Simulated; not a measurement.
## V_O (+2) in a 48-atom cell of ThGeO4 (I4_1/amd)

Aim: the structure, spin and electronic states of V_O in ThGeO4 (I4_1/amd) with charge +2. The model is a cell of 48 host atoms with 1 O taken out.

Method: plane-wave PAW DFT, PBEsol; relaxation and single points of a defect supercell at fixed charge in a uniform background.

## Step 1: Set-up

The cell holds 47 atoms: 8 Th, 8 Ge and 31 O. Cell: a = 9.748 Å, b = 9.748 Å, c = 10.235 Å, α = 58.3°, β = 58.3°, γ = 63.3°. It derives from ThGeO4 (space group I4_1/amd). Nearest the centre at fractional (0.319, 0.502, 0.498): Ge15 at 1.76 Å, Th5 at 2.34 Å, Th2 at 2.48 Å, O19 at 2.64 Å, O40 at 2.74 Å, O33 at 2.99 Å, O46 at 2.99 Å, O21 at 3.11 Å. The cell carries charge +2.

Screening for the image-charge correction: ε∞ = (3.93, 3.93, 4.27), ε0 = (14.55, 14.55, 13.71), from a response run on this crystal (DFPT, PBEsol) at that run's own cell.

The cell's shortest repeat is 9.7 Å.

## Step 2: Relaxing the atoms, PBEsol

Each atom starts 0.05 Å or so off its site in a random direction: a symmetric start keeps its symmetry, and would miss off-centre moves and Jahn–Teller distortions. Forces are taken at the zone centre alone. The cell holds 2 electrons fewer than the neutral one, with a uniform background that keeps it neutral on the whole.

The input, qp2.relax/input.yaml:

```yaml
crystal:
  lattice:
    - [0.0, 7.23753662, 6.53044721]
    - [7.23753662, 0.0, 6.53044721]
    - [7.23753662, 7.23753662, 0.0]
  atoms:
    - { symbol: Th, position: [0.0, 0.0, 0.5] }
    - { symbol: Th, position: [0.25, 0.25, 0.75] }
    - { symbol: Th, position: [0.5, 0.5, 0.0] }
    - { symbol: Th, position: [0.75, 0.75, 0.25] }
    - { symbol: Th, position: [0.125, 0.625, 0.375] }
    - { symbol: Th, position: [0.375, 0.875, 0.625] }
    - { symbol: Th, position: [0.625, 0.125, 0.875] }
    - { symbol: Th, position: [0.875, 0.375, 0.125] }
    - { symbol: Ge, position: [0.125, 0.625, 0.875] }
    - { symbol: Ge, position: [0.375, 0.875, 0.125] }
    - { symbol: Ge, position: [0.625, 0.125, 0.375] }
    - { symbol: Ge, position: [0.875, 0.375, 0.625] }
    - { symbol: Ge, position: [0.0, 0.0, 0.0] }
    - { symbol: Ge, position: [0.25, 0.25, 0.25] }
    - { symbol: Ge, position: [0.5, 0.5, 0.5] }
    - { symbol: Ge, position: [0.75, 0.75, 0.75] }
    - { symbol: O, position: [0.00179468, 0.81917169, 0.18082831] }
    - { symbol: O, position: [0.25179468, 0.06917169, 0.43082831] }
    - { symbol: O, position: [0.50179468, 0.31917169, 0.68082831] }
    - { symbol: O, position: [0.75179468, 0.56917169, 0.93082831] }
    - { symbol: O, position: [0.12679468, 0.44417169, 0.87320532] }
    - { symbol: O, position: [0.37679468, 0.69417169, 0.12320532] }
    - { symbol: O, position: [0.62679468, 0.94417169, 0.37320532] }
    - { symbol: O, position: [0.87679468, 0.19417169, 0.62320532] }
    - { symbol: O, position: [0.19417169, 0.87679468, 0.30582831] }
    - { symbol: O, position: [0.44417169, 0.12679468, 0.55582831] }
    - { symbol: O, position: [0.69417169, 0.37679468, 0.80582831] }
    - { symbol: O, position: [0.94417169, 0.62679468, 0.05582831] }
    - { symbol: O, position: [0.06917169, 0.25179468, 0.24820532] }
    - { symbol: O, position: [0.31917169, 0.50179468, 0.49820532] }
    - { symbol: O, position: [0.56917169, 0.75179468, 0.74820532] }
    - { symbol: O, position: [0.81917169, 0.00179468, 0.99820532] }
    - { symbol: O, position: [0.24820532, 0.43082831, 0.25179468] }
    - { symbol: O, position: [0.49820532, 0.68082831, 0.50179468] }
    - { symbol: O, position: [0.74820532, 0.93082831, 0.75179468] }
    - { symbol: O, position: [0.99820532, 0.18082831, 0.00179468] }
    - { symbol: O, position: [0.12320532, 0.80582831, 0.69417169] }
    - { symbol: O, position: [0.37320532, 0.05582831, 0.94417169] }
    - { symbol: O, position: [0.62320532, 0.30582831, 0.19417169] }
    - { symbol: O, position: [0.87320532, 0.55582831, 0.44417169] }
    - { symbol: O, position: [0.05582831, 0.37320532, 0.62679468] }
    - { symbol: O, position: [0.30582831, 0.62320532, 0.87679468] }
    - { symbol: O, position: [0.55582831, 0.87320532, 0.12679468] }
    - { symbol: O, position: [0.80582831, 0.12320532, 0.37679468] }
    - { symbol: O, position: [0.18082831, 0.99820532, 0.81917169] }
    - { symbol: O, position: [0.43082831, 0.24820532, 0.06917169] }
    - { symbol: O, position: [0.68082831, 0.49820532, 0.31917169] }
    - { symbol: O, position: [0.93082831, 0.74820532, 0.56917169] }
  supercell: [1, 1, 1]
  defects: [{ vacancy: 29 }]
total_charge: 2
basis:
  ecutwfc: 420
  xc_grid: 2
hamiltonian:
  xc: pbesol
kpoints:
  mp_grid: { grid: [1, 1, 1] }
scf:
  occupations: { method: fixed }
  max_iter: 60
output:
  forces: true
  charged_corrections:
    epsilon: [3.93, 3.93, 4.27]
    static_epsilon: [14.55, 14.55, 13.71]
relax:
  f_tol: 0.02
  max_steps: 80
  random_displacement: { amplitude: 0.05, seed: 6472 }
checkpoint:
  write: "../qp2.relax.run"
  compress: false
  write_wavefunctions: true
  write_every: 100000
```

Command:

```console
> dft run input.yaml --threads 4 --pin off --max-ram 7536MiB --backend cpu --events-out ev --progress --plain --runs-dir out
```

Numbers of over 12 decimals in the logs are rounded to 6 here.

The program printed:

```text
[... repeated set-up lines and file paths are left out, and long positions are rounded to six places ...]
Engine: dft, aarch64-unknown-linux-gnu
Pseudopotentials: kind: paw
Pseudopotential: Th, paw, valence charge 12, recommended cutoff 420 eV (normal), Th.paw
Pseudopotential: Ge, paw, valence charge 14, recommended cutoff 420 eV (normal), Ge.paw
Pseudopotential: O, paw, valence charge 6, recommended cutoff 420 eV (normal), O.paw
Functional definition: PBEsol
  exchange = pbesol_x
  correlation = pbesol_c
Crystal: 47 atoms, lattice volume = 684.155 Å³
Basis set: ecut = 420 eV, 13357 PW (Γ), exchange–correlation on 144×144×144 points (8 copies of the dense FFT grid, shifted against one another)
Bands: 243, of which v1, the nominal top of the filled ones, is band 196 counted from 1 (195 counted from 0)
Symmetry: 1 space group operations
k-points: 1
Non-local potential: Th, projectors of the file, l = 0: 3, l = 1: 2, l = 2: 2, l = 3: 3
Non-local potential: Ge, projectors of the file, l = 0: 2, l = 1: 2, l = 2: 3, l = 3: 1
Non-local potential: O, projectors of the file, l = 0: 2, l = 1: 2, l = 2: 1
PAW form: soft (Blöchl's): semilocal exchange-correlation on the pseudo side does not see the compensation charge
PAW frozen core: Th, regenerated for the run's functional, and the local potential with it (the file was generated under x = pbe(κ = 0.804, μ = 0.219515), c = pbe(β = 0.066725))
PAW frozen core: Ge, regenerated for the run's functional, and the local potential with it (the file was generated under x = pbe(κ = 0.804, μ = 0.219515), c = pbe(β = 0.066725))
PAW frozen core: O, regenerated for the run's functional, and the local potential with it (the file was generated under x = pbe(κ = 0.804, μ = 0.219515), c = pbe(β = 0.066725))
PAW one-centre angular grid: Th, 590 points (default); XC on 64 Gauss nodes
PAW one-centre angular grid: Ge, 590 points (default); XC on 64 Gauss nodes
PAW one-centre angular grid: O, 110 points (default); XC on 64 Gauss nodes
Initial density: superposition of atomic densities (neutral atoms scaled as one to the charged cell's electrons: chi_scale 0, normalization atom), corrected by the library's trained network
Initial wavefunctions: pseudopotential atomic-orbital guess
Functional: x = pbesol(κ = 0.804, μ = 0.123457), c = pbesol(β = 0.046)
SCF iter   1: F=—  HF=-155933.677233 eV  |F-HF|=—  |Δ(HF+E_count)|=         —  Δρ=1.82e-2  dr2=6.27e0  ethr=1.77e-3  ⟨swp⟩=4.0  Hψ=788  notcnv=0  defer=45
preconditioner: auto → Resta (q_TF=auto, 2.486 Å⁻¹)  ε∞=3.8  [insulator: Δε(μ)=1.944 eV  Ē_g=16.361 eV  n_scr=172 (ndim 8)  ℏωp=27.5 eV  f_vac=0.073  ε∞_Penn≈3.8]
SCF iter   2: F=—  HF=-155932.054026 eV  |F-HF|=—  |Δ(HF+E_count)|=    1.62e0  Δρ=9.27e-3  dr2=1.64e0  ethr=1.60e-3  ⟨swp⟩=3.0  Hψ=360  notcnv=0  defer=45
SCF iter   3: F=—  HF=-155931.634362 eV  |F-HF|=—  |Δ(HF+E_count)|=   4.20e-1  Δρ=7.98e-3  dr2=7.00e-1  ethr=4.18e-4  ⟨swp⟩=4.0  Hψ=398  notcnv=0  defer=45
SCF iter   4: F=—  HF=-155931.594702 eV  |F-HF|=—  |Δ(HF+E_count)|=   3.97e-2  Δρ=4.62e-3  dr2=2.77e-1  ethr=1.79e-4  ⟨swp⟩=3.0  Hψ=359  notcnv=0  defer=45
SCF iter   5: F=—  HF=-155931.552600 eV  |F-HF|=—  |Δ(HF+E_count)|=   4.21e-2  Δρ=1.39e-3  dr2=3.69e-2  ethr=7.07e-5  ⟨swp⟩=3.0  Hψ=296  notcnv=0  defer=45
SCF iter   6: F=—  HF=-155931.553763 eV  |F-HF|=—  |Δ(HF+E_count)|=   1.16e-3  Δρ=2.24e-3  dr2=6.86e-2  ethr=9.41e-6  ⟨swp⟩=3.0  Hψ=388  notcnv=0  defer=45
SCF iter   7: F=—  HF=-155931.552367 eV  |F-HF|=—  |Δ(HF+E_count)|=   1.40e-3  Δρ=8.63e-4  dr2=1.15e-2  ethr=9.41e-6  ⟨swp⟩=3.0  Hψ=266  notcnv=0  defer=45
SCF iter   8: F=—  HF=-155931.552236 eV  |F-HF|=—  |Δ(HF+E_count)|=   1.31e-4  Δρ=6.81e-4  dr2=8.09e-3  ethr=2.93e-6  ⟨swp⟩=2.0  Hψ=202  notcnv=0  defer=45
SCF iter   9: F=—  HF=-155931.552905 eV  |F-HF|=—  |Δ(HF+E_count)|=   6.70e-4  Δρ=2.49e-4  dr2=1.01e-3  ethr=2.06e-6  ⟨swp⟩=2.0  Hψ=202  notcnv=0  defer=45
SCF iter  10: F=—  HF=-155931.552889 eV  |F-HF|=—  |Δ(HF+E_count)|=   1.61e-5  Δρ=6.96e-5  dr2=6.67e-5  ethr=2.58e-7  ⟨swp⟩=2.0  Hψ=201  notcnv=0  defer=45
SCF iter  11: F=-155931.552889 eV  HF=-155931.552895 eV  |F-HF|=5.35e-6  |Δ(HF+E_count)|=   5.37e-6  Δρ=2.47e-5  dr2=7.82e-6  ethr=2.55e-9  ⟨swp⟩=3.0  Hψ=748  notcnv=0
SCF 1 converged in 11 iterations: F = -155931.552889 eV  dr2 = 7.82e-6
  greatest PAW one-centre occupation: 0.999 electrons in one spin orbital (limit 2), on the Ge atom at site 15 (counted from 0), in its partial waves of l = 2
relax step   1: F+E_penalty+E_count = -155931.55288942 eV  Δ(F+E_penalty+E_count) = +0.000e0 eV  max|allowed force component| = 2.810e0 eV/Å  Δτ_max = 0.0000 Å  (11 SCF iters, dr2 threshold 1.00e-5 eV, accepted)
[... the SCF cycles and remarks between the steps are left out from here to the last step ...]
relax step   2: F+E_penalty+E_count = -155933.00337381 eV  Δ(F+E_penalty+E_count) = -1.450e0 eV  max|allowed force component| = 2.256e0 eV/Å  Δτ_max = 0.1985 Å  (7 SCF iters, dr2 threshold 1.00e-4 eV, accepted)
relax step   3: F+E_penalty+E_count = -155933.69272653 eV  Δ(F+E_penalty+E_count) = -6.894e-1 eV  max|allowed force component| = 1.191e0 eV/Å  Δτ_max = 0.1948 Å  (6 SCF iters, dr2 threshold 1.00e-4 eV, accepted)
relax step   4: F+E_penalty+E_count = -155933.90861249 eV  Δ(F+E_penalty+E_count) = -2.159e-1 eV  max|allowed force component| = 5.829e-1 eV/Å  Δτ_max = 0.1291 Å  (6 SCF iters, dr2 threshold 1.00e-4 eV, accepted)
relax step   5: F+E_penalty+E_count = -155934.00270779 eV  Δ(F+E_penalty+E_count) = -9.410e-2 eV  max|allowed force component| = 4.449e-1 eV/Å  Δτ_max = 0.1953 Å  (6 SCF iters, dr2 threshold 8.14e-5 eV, accepted)
relax step   6: F+E_penalty+E_count = -155934.05946170 eV  Δ(F+E_penalty+E_count) = -5.675e-2 eV  max|allowed force component| = 1.327e-1 eV/Å  Δτ_max = 0.0813 Å  (6 SCF iters, dr2 threshold 4.74e-5 eV, accepted)
relax step   7: F+E_penalty+E_count = -155934.07681589 eV  Δ(F+E_penalty+E_count) = -1.735e-2 eV  max|allowed force component| = 1.612e-1 eV/Å  Δτ_max = 0.0686 Å  (7 SCF iters, dr2 threshold 1.57e-6 eV, accepted)
relax step   8: F+E_penalty+E_count = -155934.09399449 eV  Δ(F+E_penalty+E_count) = -1.718e-2 eV  max|allowed force component| = 1.296e-1 eV/Å  Δτ_max = 0.1427 Å  (8 SCF iters, dr2 threshold 2.31e-6 eV, accepted)
relax step   9: F+E_penalty+E_count = -155934.09931291 eV  Δ(F+E_penalty+E_count) = -5.318e-3 eV  max|allowed force component| = 1.121e-1 eV/Å  Δτ_max = 0.0470 Å  (6 SCF iters, dr2 threshold 1.09e-5 eV, accepted)
relax step  10: F+E_penalty+E_count = -155934.10170889 eV  Δ(F+E_penalty+E_count) = -2.396e-3 eV  max|allowed force component| = 8.270e-2 eV/Å  Δτ_max = 0.0416 Å  (6 SCF iters, dr2 threshold 8.12e-6 eV, accepted)
relax step  11: F+E_penalty+E_count = -155934.10852356 eV  Δ(F+E_penalty+E_count) = -6.815e-3 eV  max|allowed force component| = 1.176e-1 eV/Å  Δτ_max = 0.0887 Å  (7 SCF iters, dr2 threshold 3.72e-6 eV, accepted)
relax step  12: F+E_penalty+E_count = -155934.14599605 eV  Δ(F+E_penalty+E_count) = -3.747e-2 eV  max|allowed force component| = 3.335e-1 eV/Å  Δτ_max = 0.1952 Å  (8 SCF iters, dr2 threshold 7.53e-6 eV, accepted)
relax step  13: F+E_penalty+E_count = -155934.29224153 eV  Δ(F+E_penalty+E_count) = -1.462e-1 eV  max|allowed force component| = 4.865e-1 eV/Å  Δτ_max = 0.2000 Å  (6 SCF iters, dr2 threshold 1.00e-4 eV, accepted)
relax step  14: F+E_penalty+E_count = -155934.39247217 eV  Δ(F+E_penalty+E_count) = -1.002e-1 eV  max|allowed force component| = 4.109e-1 eV/Å  Δτ_max = 0.1413 Å  (6 SCF iters, dr2 threshold 1.00e-4 eV, accepted)
relax step  15: F+E_penalty+E_count = -155934.39574177 eV  Δ(F+E_penalty+E_count) = -3.270e-3 eV  max|allowed force component| = 4.972e-1 eV/Å  Δτ_max = 0.1951 Å  (6 SCF iters, dr2 threshold 1.00e-4 eV, accepted)
relax step  16: F+E_penalty+E_count = -155934.44574447 eV  Δ(F+E_penalty+E_count) = -5.000e-2 eV  max|allowed force component| = 5.159e-2 eV/Å  Δτ_max = 0.0647 Å  (5 SCF iters, dr2 threshold 1.00e-4 eV, accepted)
relax step  17: F+E_penalty+E_count = -155934.44576821 eV  Δ(F+E_penalty+E_count) = -2.374e-5 eV  max|allowed force component| = 5.218e-2 eV/Å  Δτ_max = 0.0000 Å  (5 SCF iters, accepted)
SCF iter   1: F=—  HF=-155934.446147 eV  |F-HF|=—  |Δ(HF+E_count)|=         —  Δρ=7.68e-4  dr2=1.62e-3  ethr=5.06e-6  ⟨swp⟩=5.0  Hψ=492  notcnv=0  defer=45
SCF iter   2: F=—  HF=-155934.445889 eV  |F-HF|=—  |Δ(HF+E_count)|=   2.57e-4  Δρ=3.86e-4  dr2=4.39e-4  ethr=4.14e-7  ⟨swp⟩=2.0  Hψ=420  notcnv=0  defer=45
SCF iter   3: F=—  HF=-155934.445844 eV  |F-HF|=—  |Δ(HF+E_count)|=   4.58e-5  Δρ=1.54e-4  dr2=1.41e-4  ethr=1.12e-7  ⟨swp⟩=2.0  Hψ=388  notcnv=0  defer=45
SCF iter   4: F=—  HF=-155934.445799 eV  |F-HF|=—  |Δ(HF+E_count)|=   4.51e-5  Δρ=3.11e-5  dr2=7.48e-6  ethr=3.59e-8  ⟨swp⟩=2.0  Hψ=347  notcnv=0  defer=43
SCF iter   5: F=—  HF=-155934.446798 eV  |F-HF|=—  |Δ(HF+E_count)|=   9.99e-4  Δρ=1.45e-5  dr2=1.34e-6  ethr=1.91e-9  ⟨swp⟩=2.0  Hψ=388  notcnv=0  defer=43
SCF iter   6: F=—  HF=-155934.446798 eV  |F-HF|=—  |Δ(HF+E_count)|=   2.33e-8  Δρ=5.87e-6  dr2=2.25e-7  ethr=3.43e-10  ⟨swp⟩=2.0  Hψ=387  notcnv=0  defer=43
SCF iter   7: F=-155934.446798 eV  HF=-155934.446798 eV  |F-HF|=2.38e-8  |Δ(HF+E_count)|=   8.46e-8  Δρ=1.76e-6  dr2=2.71e-8  ethr=2.55e-11  ⟨swp⟩=4.0  Hψ=731  notcnv=0
SCF 18 converged in 7 iterations: F = -155934.446798 eV  dr2 = 2.71e-8
relax step  18: F+E_penalty+E_count = -155934.44679798 eV  Δ(F+E_penalty+E_count) = -1.030e-3 eV  max|allowed force component| = 1.755e-2 eV/Å  Δτ_max = 0.0132 Å  (7 SCF iters, accepted)
NSCF: frozen V_eff on 1 k-points
the band table was solved once a step of the walk had ended and its energy, with any forces and stress, was formed, with the checks that follow a solve (1183 applications of the Hamiltonian). They found nothing against the state; [...]
SCF converged after 7 iterations
Free energy (F): -155934.446798 eV
Harris-Foulkes:  -155934.446798 eV  (|F-HF|=2.38e-8)
Internal energy: -155934.446798 eV  (E = F + TS)
E sigma→0 (E₀):  -155934.446798 eV
Fermi energy:    7.758298 eV
--- Per-component energies (eV) ---
  E_band       = -1613.034883
  E_kinetic    = 8116.715915
  E_local      = -37427.321228  (includes V_loc(G=0)·N_el)
  E_nonlocal   = 6175.631017
  E_hartree    = 15204.923901
  E_xc         = -5935.083103
  E_vxc        = -4823.590350  (∫ρ·V_xc dr)
  E_paw        = -115586.894709  (= ΣΔE_a)
  E_vpaw       = -4064.398840  (= ΣTr[D̂ρ^β])
  E_aug_tail   = 0.077830  (compensation charges beyond the density's cutoff)
  E_ewald      = -26492.032464
  E_core_change = 9.536044  (= ΣΔE_core)
  E_smearing   = -0.000000  (= −TS)
  E_closure    = 0.000000  (closes the sum)
  E_deformation_potential = 34.204027  (in the stress; not in F)
  Σ components = -155934.446798   (vs F -155934.446798, Δ=0.00e0)
--- Forces (eV/Å), atoms counted from 1 ---
  atom   1  Th    -0.00298131    -0.00559125     0.00144010
  atom   2  Th    -0.00256443     0.00583379    -0.00931980
  [... 2 atoms left out ...]
  atom   5  Th    -0.00400521    -0.00592699     0.01328717
  [... 9 atoms left out ...]
  atom  15  Ge    -0.00471123     0.00410740    -0.01754675
  [... 3 atoms left out ...]
  atom  19  O      0.00094178    -0.00118196     0.01164602
  [... 1 atom left out ...]
  atom  21  O      0.00137197    -0.00059262     0.00251973
  atom  22  O     -0.00096205    -0.00418606    -0.00400716
  [... 2 atoms left out ...]
  atom  25  O      0.00311864    -0.00087163     0.00287143
  [... 7 atoms left out ...]
  atom  33  O      0.00345658    -0.00137148     0.00358411
  [... 6 atoms left out ...]
  atom  40  O      0.00103083    -0.00213810    -0.00987753
  [... 5 atoms left out ...]
  atom  46  O     -0.00412673     0.00289054     0.00179986
  [... 1 atom left out ...]
  max |Σ_I F_I| component: 1.02e-4 eV/Å
--- Charged-cell corrections in eV (Makov–Payne, q = +2.000 e, ε = [14.550, 14.550, 13.710]) ---
  F (periodic)     = -155934.446798  (uncorrected; the corrections below are reported, never added to it)
  E_corr1          = +0.661750  (monopole, q²α_M/2ε̄L, of the cell on which ε is isotropic)
  F Makov-Payne    = -155933.785048  (F + E_corr1; no measured alignment; for a localised charge, not one spread in a band: unchecked)
  no potential alignment in this run, which stands beside a crystal: run the host's input off dft write-host-input, and read the two finished runs by dft place-levels (neither reads a slab, a wire or a sheet, whose cell leaves a vacuum)
--- Band table (eV) ---
  k-point 0: bands = ["-29.0215", "-28.9462", "-28.8430", "-28.8405", [... 235 left out ...] "13.6842", "13.6975", "13.7164", "13.7242"]
--- Relaxed structure (18 steps of the walk, 18 accepted, 0 SCFs on fresh bases) ---
  F+E_penalty+E_count = -155934.44679798 eV   max|allowed force component| = 1.755e-2 eV/Å
  atoms:
    - { symbol: Th, position: [0.004876, -0.006049, 0.492847] }
    - { symbol: Th, position: [0.237801, 0.243252, 0.773042] }
    [... 2 atoms left out ...]
    - { symbol: Th, position: [0.118328, 0.628721, 0.360375] }
    [... 9 atoms left out ...]
    - { symbol: Ge, position: [0.582360, 0.473763, 0.566388] }
    [... 3 atoms left out ...]
    - { symbol: O, position: [0.477263, 0.317032, 0.692184] }
    [... 1 atom left out ...]
    - { symbol: O, position: [0.117210, 0.453666, 0.871423] }
    - { symbol: O, position: [0.378355, 0.681703, 0.126338] }
    [... 2 atoms left out ...]
    - { symbol: O, position: [0.203759, 0.854545, 0.312705] }
    [... 7 atoms left out ...]
    - { symbol: O, position: [0.500528, 0.686088, 0.514026] }
    [... 6 atoms left out ...]
    - { symbol: O, position: [0.056926, 0.378741, 0.625455] }
    [... 5 atoms left out ...]
    - { symbol: O, position: [0.700270, 0.480536, 0.361441] }
    [... 1 atom left out ...]
```

Elapsed: 72 s, on 4 threads of Arm Neoverse V1, shared host; peak memory 0.97 GiB.

Relaxation path:

| step | energy less that of the first step (eV) | largest force component (eV/Å) |
| --- | --- | --- |
| 1 | 0.0000 | 2.8101 |
| 2 | -1.4505 | 2.2563 |
| 3 | -2.1398 | 1.1912 |
| 4 | -2.3557 | 0.5829 |
| 5 | -2.4498 | 0.4449 |
| 6 | -2.5066 | 0.1327 |
| 7 | -2.5239 | 0.1611 |
| 8 | -2.5411 | 0.1296 |
| 9 | -2.5464 | 0.1121 |
| 10 | -2.5488 | 0.0827 |
| 11 | -2.5556 | 0.1176 |
| 12 | -2.5931 | 0.3335 |
| 13 | -2.7394 | 0.4865 |
| 14 | -2.8396 | 0.4109 |
| 15 | -2.8429 | 0.4972 |
| 16 | -2.8929 | 0.0516 |
| 17 | -2.8929 | 0.0522 |
| 18 | -2.8939 | 0.0175 |

The atoms that moved most (Å, from the sites as typed, ahead of the random displacement, the mean shift of all atoms taken out):

| atom | dx | dy | dz | length |
| --- | --- | --- | --- | --- |
| Ge15 | 0.287 | 1.074 | 0.370 | 1.172 |
| O27 | -0.330 | -0.747 | 0.079 | 0.820 |
| O46 | 0.175 | 0.444 | 0.015 | 0.477 |
| Ge12 | -0.218 | -0.002 | 0.086 | 0.234 |
| O19 | 0.063 | -0.098 | -0.171 | 0.207 |
| O39 | -0.182 | -0.004 | 0.094 | 0.205 |
| Th2 | 0.115 | 0.076 | -0.120 | 0.182 |
| O25 | -0.115 | 0.116 | -0.079 | 0.181 |

The largest force component ends at 0.0175 eV/Å, within the tolerance of 0.02 eV/Å. The energy fell by 2.89 eV, counted from the randomly displaced start.

Neighbours of the ideal centre at the end:

| atom | distance (Å) |
| --- | --- |
| Th5 | 2.499 |
| O19 | 2.555 |
| Th2 | 2.627 |
| O40 | 2.699 |
| Ge15 | 2.863 |
| O25 | 2.934 |
| O26 | 2.959 |
| O22 | 3.081 |
| O21 | 3.121 |
| O33 | 3.136 |

Among the atoms that came to bonding distance: Ge15–O27 1.94 Å (from 3.88).

(Continued in part 2 of 2.)

[Logs are printed without paths, hosts, clocks, repeated set-up lines and the standing remarks that a program may print on its own settings, such as how far it seeks lower states.]

[Hosts, paths, dates, database ids (printed as entryN), source tags and the programs' standing remarks are cut or masked in the printed files.]

[A defect's name tells the site on which it was built; relaxed atoms can leave that site.]

[For some hosts the program warned that the k-mesh of the response run may be too coarse for force constants and the static dielectric constant; such warnings are not shown here.]
